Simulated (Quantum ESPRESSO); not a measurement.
# Bands by layer and vacuum level of monolayer T-CdI2, part 2 of 2

Aim: the bands that angle-resolved photoemission would see on monolayer T-CdI2, and the vacuum level. Spin–orbit coupling is left out of the bands unless a step names it.

Quantum ESPRESSO 7.5; DFT, PBEsol, plane waves, ultrasoft GBRV pseudopotentials, scalar-relativistic.

So far, gap on the k-mesh (eV): step 2 (the crystal that the slab is cut from) 2.31.

## Step 6: Bands by layer

The bands are solved at chosen points on the fixed potential, and their plane-wave coefficients give each state's share by layer.

Contents of bands.in:

```
&control
  calculation = 'bands'
  prefix = 'pes'
  outdir = './tmp'
  pseudo_dir = './pp'
  verbosity = 'high'
/
&system
  ibrav = 0
  nat = 3
  ntyp = 2
  ecutwfc = 40.0
  ecutrho = 200.0
  occupations = 'smearing'
  nbnd = 21
  smearing = 'fd'
  degauss = 0.00147
/
&electrons
  conv_thr = 1.8e-08
  mixing_beta = 0.3
  electron_maxstep = 120
  mixing_mode = 'local-TF'
  diago_full_acc = .true.
/
ATOMIC_SPECIES
I 126.9045 i_pbesol_v1.uspp.F.UPF
Cd 112.4140 cd_pbesol_v1.uspp.F.UPF
CELL_PARAMETERS angstrom
 4.244000150 0.000000000 0.000000000
 -2.122000080 3.675410230 0.000000000
 0.000000000 0.000000000 18.418527770
ATOMIC_POSITIONS crystal
I 0.333333330 0.666666670 0.591561480
Cd 0.000000000 0.000000000 0.500000000
I 0.666666670 0.333333330 0.408438520
K_POINTS crystal
48
 0.33333333 0.33333333 0.00000000 1
 0.31666667 0.31666667 0.00000000 1
 0.30000000 0.30000000 0.00000000 1
 0.28333333 0.28333333 0.00000000 1
 0.26666667 0.26666667 0.00000000 1
 0.25000000 0.25000000 0.00000000 1
 ! [... 40 more points ...]
 0.36666667 0.26666667 0.00000000 1
 0.35000000 0.30000000 0.00000000 1
```

Command:

```bash
$ OMP_NUM_THREADS=1 mpirun -n 4 pw.x -nk 4 -in bands.in > bands.out
```

It took 2.4 min on 4 MPI ranks of Intel Xeon at 2.50GHz (Skylake/Cascade Lake), shared host.

A(k,E), total over k along the path and E. Zero: valence-band maximum.

Ten even steps from '_' (0.0 eV⁻¹) to '@' (4.4 eV⁻¹), each cell a mean:
```
**++====++++**++****%%@@@@@@%%####**==--------==--..--++****
________....::++**==------------::..........____..--..______
__________________::--..__..----::::::..::::::::..__________
______________________::--::________________________________
__________..::::::..__________..::..________________________
::::::::::....____..----::----::....::--..________..::--::::
________________________________________..::------..________
____________________________________________________________
____________________________________________________________
____________________________________________________________
______..........--==**######++------------------::..________
****++++++++##%%####@@%%%%%%@@@@%%++==----------==++********
____..::----::::**++..........--==++**++====----::..________
::----------++++..______________..--::..::------==++++==--::
##****++==--..______________________::--::__________..==**##
________________..................______..::--------::..____
::::::------::::::::..::::::..::::::::----::::......::::::::
____________________________________________............____
____________________________________________________________
____________________________________________________________
____________________________________________________________
____________________________________________________________
```
Columns: k along the path (Å⁻¹) from 0 to 2.34; rows upwards: E (eV) from -6.84 to 6.31.

A(k,E), top over k along the path and E. Zero: valence-band maximum.

Ten even steps from '_' (0.00 eV⁻¹) to '@' (1.48 eV⁻¹), each cell a mean:
```
====----====++======++******++==++++----------==--..--======
________....::==++--::::..::::::..........______..::..______
__________________..::..____::::::::......::::::..__________
______________________..::::________________________________
__________..........__________......________________________
::::::::....______..::::..::::..__....::..________..::::::::
________________________________________....::::::..________
____________________________________________________________
____________________________________________________________
____________________________________________________________
________........--++**##%%%%**==----------------::..________
****++++++**##%%####@@%%%%%%@@@@%%++------------==**********
____..::----::::**++..........--==++**++==------::..________
::------::--++++________________..::::..::------==++++==--::
##**++====--..______________________..::::__________..==**##
__________________..............________..::--::----::..____
....::::::::::......................::::::::................
____________________________________________..........______
____________________________________________________________
____________________________________________________________
____________________________________________________________
____________________________________________________________
```
Columns: k along the path (Å⁻¹) from 0 to 2.34; rows upwards: E (eV) from -6.84 to 6.31.

A(k,E), middle over k along the path and E. Zero: valence-band maximum.

Ten even steps from '_' (0.00 eV⁻¹) to '@' (0.95 eV⁻¹), each cell a mean:
```
%%##**++++++++--::--++@@@@@@**--::::::::::::::::::..==##%%%%
______......::====--::..__..::::..__....________..::..______
__________________....______..::::::..............__________
______________________......________________________________
________..::------::__________..::::________________________
--------::::..____..----::----::..::----::________..--------
________________________________________..--------::________
____________________________________________________________
____________________________________________________________
____________________________________________________________
__________________......::....______________________________
::::::......::::::::----::::------::::................::::::
________....__..--::__________......::::..........__________
____....::::--::__________________....__....::::::----::..__
====----::..________________________..::..____________::====
________________....................______..............____
::::::::--------::::::::::::::::::--------::........::::::::
____________________________________________............____
____________________________________________________________
____________________________________________________________
____________________________________________________________
____________________________________________________________
```
Columns: k along the path (Å⁻¹) from 0 to 2.34; rows upwards: E (eV) from -6.84 to 6.31.

Peaks of A(k,E) at the labelled points: for each region the eleven nearest the zero at most, each over 6 % of that point's highest, and the highest may be left out; weight and spread sum the levels within three half widths or 0.3 eV, so near peaks share levels. Peaks of the spectral function, the first 40 of 68 rows:

| point | weight on | E (eV) | A (1/eV) | weight near the peak | rms spread of levels (eV) |
| --- | --- | --- | --- | --- | --- |
| K | total | -3.8 | 3.99 | 1 | 0 |
| K | total | -2.4 | 8.181 | 2 | 0 |
| K | total | -2.08 | 4.424 | 1 | 0 |
| K | total | -0.56 | 7.981 | 2 | 0 |
| K | total | 3.2 | 3.991 | 1 | 0 |
| K | total | 6.2 | 7.955 | 2 | 0 |
| K | top | -3.8 | 0.911 | 0.227 | 0 |
| K | top | -2.4 | 2.432 | 0.59 | 0 |
| K | top | -2.08 | 1.619 | 0.375 | 0 |
| K | top | -0.56 | 2.66 | 0.667 | 0 |
| K | top | 3.2 | 1.08 | 0.27 | 0 |
| K | top | 6.2 | 1.996 | 0.502 | 0 |
| K | middle | -3.8 | 0.874 | 0.22 | 0 |
| K | middle | -2.4 | 1.233 | 0.309 | 0 |
| K | middle | -0.56 | 0.702 | 0.176 | 0 |
| K | middle | 3.2 | 0.981 | 0.246 | 0 |
| K | middle | 6.2 | 2.283 | 0.574 | 0 |
| Γ | total | -3.32 | 3.996 | 1 | 0 |
| Γ | total | -0.82 | 4.249 | 1 | 0 |
| Γ | total | -0.32 | 8.516 | 2 | 0 |
| Γ | total | 0 | 8.46 | 2 | 0 |
| Γ | total | 2.9 | 4.015 | 1 | 0 |
| Γ | total | 4.38 | 4.029 | 1 | 0 |
| Γ | total | 5.7 | 4.564 | 2 | 0.119 |
| Γ | total | 5.92 | 4.984 | 4 | 0.22 |
| Γ | total | 6.22 | 8.354 | 3 | 0.136 |
| Γ | top | -3.32 | 0.975 | 0.244 | 0 |
| Γ | top | -0.82 | 1.267 | 0.294 | 0 |
| Γ | top | -0.32 | 3.014 | 0.708 | 0 |
| Γ | top | 0 | 3.087 | 0.732 | 0 |
| Γ | top | 2.9 | 0.89 | 0.221 | 0 |
| Γ | top | 4.38 | 1.09 | 0.271 | 0 |
| Γ | top | 5.7 | 0.779 | 0.473 | 0.111 |
| Γ | top | 5.92 | 1.437 | 0.805 | 0.199 |
| Γ | top | 6.22 | 1.435 | 0.653 | 0.144 |
| Γ | middle | -3.32 | 1.079 | 0.271 | 0 |
| Γ | middle | -0.82 | 0.445 | 0.108 | 0 |
| Γ | middle | -0.32 | 0.447 | 0.103 | 0 |
| Γ | middle | 0 | 0.465 | 0.109 | 0 |
| Γ | middle | 2.9 | 0.861 | 0.215 | 0 |

States with weight above 0.08 nearest the zero at K of the zone, within the window kept, -7.1 to 6.3 eV (levels that the program groups as degenerate share a row):

| E (eV) | weight, total | weight, top | weight, middle |
| --- | --- | --- | --- |
| -3.80 | 1.00 | 0.23 | 0.22 |
| -2.40 | 2.00 | 0.59 | 0.31 |
| -2.07 | 1.00 | 0.38 | 0.02 |
| -0.57 | 2.00 | 0.67 | 0.18 |
| 3.19 | 1.00 | 0.27 | 0.25 |
| 6.19 | 2.00 | 0.50 | 0.57 |

States with weight above 0.08 nearest the zero at Γ of the zone, within the window kept, -7.1 to 6.3 eV (levels that the program groups as degenerate share a row):

| E (eV) | weight, total | weight, top | weight, middle |
| --- | --- | --- | --- |
| -3.33 | 1.00 | 0.24 | 0.27 |
| -0.82 | 1.00 | 0.29 | 0.11 |
| -0.32 | 2.00 | 0.71 | 0.10 |
| 0.00 | 2.00 | 0.73 | 0.11 |
| 2.90 | 1.00 | 0.22 | 0.21 |
| 4.38 | 1.00 | 0.27 | 0.12 |
| 5.68 | 1.00 | 0.15 | 0.02 |
| 5.92 | 1.00 | 0.32 | 0.03 |
| 6.21 | 2.00 | 0.33 | 0.68 |

States with weight above 0.08 nearest the zero at M of the zone, within the window kept, -7.1 to 6.3 eV (levels that the program groups as degenerate share a row):

| E (eV) | weight, total | weight, top | weight, middle |
| --- | --- | --- | --- |
| -7.09 | 1.00 | 0.07 | 0.60 |
| -3.91 | 1.00 | 0.24 | 0.21 |
| -2.97 | 1.00 | 0.32 | 0.11 |
| -1.53 | 1.00 | 0.30 | 0.14 |
| -1.42 | 1.00 | 0.32 | 0.10 |
| -0.42 | 1.00 | 0.30 | 0.11 |
| -0.18 | 1.00 | 0.40 | 0.02 |
| 2.48 | 1.00 | 0.24 | 0.25 |
| 5.05 | 1.00 | 0.29 | 0.12 |
| 6.30 | 1.00 | 0.32 | 0.15 |

## Step 7: Other settings: self-consistent run

Against step 4, at the same geometry, the cutoff, the density grid and the mixing change.

This step: DFT, PBEsol, plane waves, ultrasoft GBRV pseudopotentials, scalar-relativistic; changed: ecutwfc = 24, mixing_beta = 0.1, mixing_mode = "local-TF" (Quantum ESPRESSO 7.5).

Other settings are tried.

Contents of scf.in:

```
&control
  calculation = 'scf'
  prefix = 'pes'
  outdir = './tmp'
  pseudo_dir = './pp'
  tprnfor = .true.
/
&system
  ibrav = 0
  nat = 3
  ntyp = 2
  ecutwfc = 24.0
  ecutrho = 120.0
  occupations = 'smearing'
  nbnd = 21
  smearing = 'fd'
  degauss = 0.00147
/
&electrons
  conv_thr = 1.8e-08
  mixing_beta = 0.1
  electron_maxstep = 120
  mixing_mode = 'local-TF'
  mixing_ndim = 8
/
ATOMIC_SPECIES
I 126.9045 i_pbesol_v1.uspp.F.UPF
Cd 112.4140 cd_pbesol_v1.uspp.F.UPF
CELL_PARAMETERS angstrom
 4.244000150 0.000000000 0.000000000
 -2.122000080 3.675410230 0.000000000
 0.000000000 0.000000000 18.418527770
ATOMIC_POSITIONS crystal
I 0.333333330 0.666666670 0.591561480
Cd 0.000000000 0.000000000 0.500000000
I 0.666666670 0.333333330 0.408438520
K_POINTS automatic
6 6 1 0 0 0
```

Command:

```bash
$ OMP_NUM_THREADS=1 mpirun -n 4 pw.x -nk 4 -in scf.in > scf.out
```

Wall time 29 s (4 MPI ranks).

Residual by cycle:

cycle, log10 residual and a bar from the least value:
```
        1       -0.4 ##############################
        2       -0.5 ##############################
        3       -1.9 #######################
        5       -2.1 ######################
        6       -2.6 ####################
        7       -2.9 ###################
        8       -3.2 #################
        9       -3.4 ################
       10       -4.3 ############
       12       -5.1 ########
       13       -5.1 ########
       14       -7.0
```

The run finished with changed settings (ecutwfc = 24, mixing_beta = 0.1 and mixing_mode = "local-TF"); it serves as a test.

## Step 8: Other settings: planar potential

Contents of pp.in:

```
&inputpp
  prefix = 'pes'
  outdir = './tmp'
  filplot = 'v.dat'
  plot_num = 11
/
```

Contents of average.in:

```
1
v.dat
1.0
400
3
3.779
```

Command:

```bash
$ OMP_NUM_THREADS=1 pp.x -in pp.in > pp.out
$ OMP_NUM_THREADS=1 average.x < average.in > average.out
```

The job ended after 3.6 s (1 MPI rank).

The run finished with changed settings (ecutwfc = 24, mixing_beta = 0.1 and mixing_mode = "local-TF"); it serves as a test.

## Step 9: Outcome

* ionisation potential: 6.34 eV
* electron affinity (Kohn–Sham): 3.86 eV

The valence top of monolayer T-CdI2 lies 6.34 eV below the vacuum and the lowest empty level 3.86 eV. The gap on the path is indirect, from a point between Γ and M to M. The scalar-relativistic gap is 0.18 eV wider than in the crystal as given, the usual direction, since the bands that disperse along the stacking narrow in few sheets; relaxation of the sheet may add to it. Spin–orbit coupling is left out, which matters for the heavy atoms here. The affinity uses the Kohn–Sham gap, which is too small, so the true affinity is lower and the true ionisation potential usually higher.

[Logs are printed without paths, hosts, clocks, repeated set-up lines and the standing remarks that a program may print on its own settings, such as how far it seeks lower states.]

[Hosts, paths, dates, database ids (printed as entryN), source tags and the programs' standing remarks are cut or masked in the printed files.]

[Maps of the electrostatic potential energy from the unnamed code leave out the sawtooth potential of an applied field or a dipole correction, so their vacuum need not be flat; work functions include it.]
